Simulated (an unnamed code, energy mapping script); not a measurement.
# EuS in the rock-salt structure: exchange couplings from total energies, part 2 of 2

Wanted: the magnetic order of EuS in the rock-salt structure, its couplings and an estimate of its ordering temperature, by RPBE+U (6 eV).

RPBE with U = 6 eV on Eu f, ortho-atomic projectors; plane waves, U on orthogonalised atomic orbitals unless named otherwise, collinear spin, no spin–orbit coupling.

So far. Step 10 (Run 8 (uncompensated ++−; cell D, 6 atoms)): The run ends ferrimagnetic, 2.57 meV a magnetic atom above the parallel order of its cell. Step 11 (Parallel start in cell E (6 atoms)): The run ends ferromagnetic. For each magnetic atom its energy differs from the parallel run of the first cell by -0.07 meV, an error that one common reference would have brought in.

## (12) Uncompensated ++− start in cell E (6 atoms)

This order reverses 5.33 of the 12 neighbours at 4.24 Å, 1.33 of the 6 neighbours at 6.00 Å and 16 of the 24 neighbours at 7.35 Å, counted for an average magnetic atom.

Contents of input.yaml:

```yaml
crystal:
  lattice:
    - [0.0, 2.998857262, 2.998857262]
    - [0.0, 2.998857262, -2.998857262]
    - [-8.996571786, -2.998857262, 0.0]
  atoms:
    - { symbol: Eu, position: [0.0, 0.0, 0.0], spin: 7.0 }
    - { symbol: Eu, position: [0.333333333, 0.333333333, 0.666666667], spin: 7.0 }
    - { symbol: Eu, position: [0.666666667, 0.666666667, 0.333333333], spin: -7.0 }
    - { symbol: S, position: [0.833333333, 0.833333333, 0.666666667] }
    - { symbol: S, position: [0.166666667, 0.166666667, 0.333333333] }
    - { symbol: S, position: [0.5, 0.5, 0.0] }
magnetization:
  spin_polarized: true
kpoints:
  mp_grid: { grid: [6, 6, 6] }
hamiltonian:
  xc: rpbe
  hubbard:
    sites:
      - { species: Eu, l: f, u_eff: 6.0 }
      - { site: 0, l: f, u_eff: 6.0, starting_ns: [{ spin: up, occupation_matrix: eu1_major }, { spin: down, occupation_matrix: eu1_minor }] }
      - { site: 1, l: f, u_eff: 6.0, starting_ns: [{ spin: up, occupation_matrix: eu1_major }, { spin: down, occupation_matrix: eu1_minor }] }
      - { site: 2, l: f, u_eff: 6.0, starting_ns: [{ spin: up, occupation_matrix: eu1_minor }, { spin: down, occupation_matrix: eu1_major }] }
    projectors: ortho-atomic
    occupation_matrices:
      eu1_major:
        matrix:
          - [0.993, 0.0, 0.0, 0.0, 0.0, 0.0, 0.0]
          - [0.0, 0.994, 0.0, 0.0, 0.0, 0.001, 0.0]
          - [0.0, 0.0, 0.994, 0.0, 0.0, 0.0, -0.001]
          - [0.0, 0.0, 0.0, 0.995, 0.0, 0.0, 0.0]
          - [0.0, 0.0, 0.0, 0.0, 0.996, 0.0, 0.0]
          - [0.0, 0.001, 0.0, 0.0, 0.0, 0.994, 0.0]
          - [0.0, 0.0, -0.001, 0.0, 0.0, 0.0, 0.994]
      eu1_minor:
        matrix:
          - [0.003, 0.0, 0.0, 0.0, 0.0, 0.0, 0.0]
          - [0.0, 0.002, 0.0, 0.0, 0.0, -0.001, 0.0]
          - [0.0, 0.0, 0.002, 0.0, 0.0, 0.0, 0.001]
          - [0.0, 0.0, 0.0, 0.001, 0.0, 0.0, 0.0]
          - [0.0, 0.0, 0.0, 0.0, 0.001, 0.0, 0.0]
          - [0.0, -0.001, 0.0, 0.0, 0.0, 0.002, 0.0]
          - [0.0, 0.0, 0.001, 0.0, 0.0, 0.0, 0.002]
scf:
  occupations: { method: fermi_dirac, width: 0.05 }
output:
  eigenvalues: true
```

Command:

```
$ dft run input.yaml --threads 4 --pin off --max-ram 8192MiB --backend cpu --events-out ev --progress --plain --runs-dir out
```

Run time: 33 s. Hardware: 4 threads of Arm Neoverse V1, shared host; peak memory 1 GiB.

The run ends ferrimagnetic, 4.13 meV a magnetic atom above the parallel order of its cell.

## (13) Mapping onto a Heisenberg model

Each energy difference is a sum of couplings weighted by the pairs that the order reverses. A few near shells are fitted to the differences by least squares. Energies are those extrapolated to zero occupation width, not the free energies F.

Energies from the parallel order of the same cell:

```csv
order,atoms,energy (meV a magnetic atom),moments (μB),moments kept as typed,"opposed neighbours at 4.24, 6.00, 7.35 Å"
parallel in cell A,4,0.00,6.89,yes,"0, 0, 0"
compensated +− in cell A,4,6.45,6.88,yes,"8, 0, 16"
parallel in cell B,4,0.00,6.89,yes,"0, 0, 0"
compensated +− in cell B,4,3.79,6.89,yes,"6, 6, 12"
parallel in cell C,6,0.00,6.89,yes,"0, 0, 0"
uncompensated ++− in cell C,6,4.96,6.88,yes,"6.67, 2.67, 8"
parallel in cell D,6,0.00,6.89,yes,"0, 0, 0"
uncompensated ++− in cell D,6,2.57,6.89,yes,"4, 4, 12"
parallel in cell E,6,0.00,6.89,yes,"0, 0, 0"
uncompensated ++− in cell E,6,4.13,6.88,yes,"5.33, 1.33, 16"
```

Couplings from the energies, with E = −Σ J e·e over ordered pairs:

```csv
pair,distance (Å),neighbours,J (meV)
Eu–Eu,4.24,12,0.402
Eu–Eu,6.00,6,-0.0865
Eu–Eu,7.35,24,0.00141
```

Adding the shell at 8.48 Å gives 0.40, -0.087, 0.0012 and 0.0045 meV and a mean-field temperature of 33.8 K.

In mean field these couplings order at 33.6 K, at q = 0 (the pattern repeats with the chemical cell).

## (14) Finite temperature

Mean field ignores fluctuations and overstates the ordering temperature, so the model is also sampled. The heat capacity peaks where order sets in.

Classical unit spins with these couplings on 8×8×8 copies of a cell that holds the lowest order (512 spins), heat-bath sweeps, cooled from random directions, 1009 sweeps to settle and 3027 measured at each temperature, averaged over 4 runs.

```csv
T (K),order along the lowest pattern,net moment,heat capacity (k_B a spin)
4.03,0.95,0.95,1.02
6.89,0.91,0.91,1.08
11.2,0.84,0.84,1.16
14.0,0.79,0.79,1.29
16.9,0.73,0.73,1.35
21.2,0.61,0.61,1.76
24.0,0.48,0.48,2.02
26.9,0.28,0.28,1.68
29.8,0.16,0.16,0.68
34.1,0.11,0.11,0.35
36.9,0.09,0.09,0.27
```

The smoothed heat capacity peaks at 24.6 K.

## (15) Comparison

The first set of orders, under PBE+U (6 eV), took 16 min of CPU time summed over its finished orders (seed run apart), these 16 min.

```csv
quantity,this set,first set
"J at 4.24 Å, meV",0.402,0.382
"J at 6.00 Å, meV",-0.0865,-0.0909
"J at 7.35 Å, meV",0.00141,3.5e-4
"ordering temperature, mean field, K",33.6,31.3
"heat-capacity peak, Monte Carlo, K",24.6,22.9
```

The coupling that led in the first set goes from 0.382 to 0.402 meV.

## (16) Summary of results

```yaml
lowest_order_tried: parallel
largest_fitted_value_eu_eu_at_4p24_a: 0.402 meV
ordering_temperature_mean_field: 33.6 K
heat_capacity_peak_monte_carlo: 24.6 K
```

In words: Of the orders tried, EuS in the rock-salt structure prefers parallel moments under RPBE+U (6 eV), and the heat capacity of the fitted model peaks near 25 K (Monte Carlo, classical spins). The coupling at 4.24 Å is 1.1 times that of the first set, at 0.97 times the CPU time. The largest fitted coupling is the Eu–Eu pair at 4.24 Å, ferromagnetic at 0.40 meV, across a ligand at about 90°. The orders also reverse pairs at 8.48 Å, which are not fitted, so the fitted values hold their part too. With 5 differences for 3 couplings the fit misses by 0.035 meV at most, a small part of the spread. Moments change by under 0.1 % against the parallel run of the same cell, so their size stays put. Monte Carlo puts the peak at 0.73 of the mean-field temperature, since mean field leaves out fluctuations. In tests on simple cubic and body-centred models such peaks lay 5 to 6 % under the bulk value. The parallel order holds 7 μB a magnetic atom, spin 3.5; the common factor (S+1)/S would raise the classical 24.6 K to 31.6 K, a correction that often overshoots. The classical value and the one scaled by (S+1)/S differ by a factor of 1.3, so closeness of either to the measured temperature is partly a matter of convention. The cell was built from a prototype and relaxed; a distortion that needs a larger cell, or another structure that the compound may prefer, is not captured.

1 further run of the session is left out of this account and of its counts and ranges: runs hit by known faults of a program or its files, repeats, responses too ill-conditioned to give a U, cells squeezed past sense, harmless faults, or fits whose shells could not be counted again from the structure.

Calculation against experiment:

```
                             quantity  measured    PBE (U 6 eV)  RPBE+U (6 eV), Monte Carlo  RPBE+U (6 eV), Monte Carlo × (S+1)/S
               lattice constant a (Å)    5.9691  5.998 (+0.5 %)                           -                                     -
ordering temperature (spin model) (K)      16.6               -              24.6 (+48.2 %)                        31.6 (+90.5 %)
```

Measured values from pmc:9457925 (2022) and arxiv:0809.2529 (2008).

Verdict: The lattice constant a is off by +0.5 %. The ordering temperature is off by +48.2 % at RPBE+U (6 eV), Monte Carlo: a clear miss. The grades are ours: good and fair within 0.7 and 1.5 % for the lattice constant a. For lattice constants the calculation has a static lattice, without zero-point motion or thermal expansion.

[Logs and program files are shortened in this print: banners, set-up blocks, solver, clock and traceback lines can be left out without a mark of their own.]

[Logs are printed without paths, hosts, clocks, repeated set-up lines and the standing remarks that a program may print on its own settings, such as how far it seeks lower states.]

[Hosts, paths, dates, database ids (printed as entryN), source tags and the programs' standing remarks are cut or masked in the printed files.]

[Where a cell is said to come from a database of computed structures, the database is the Materials Project.]
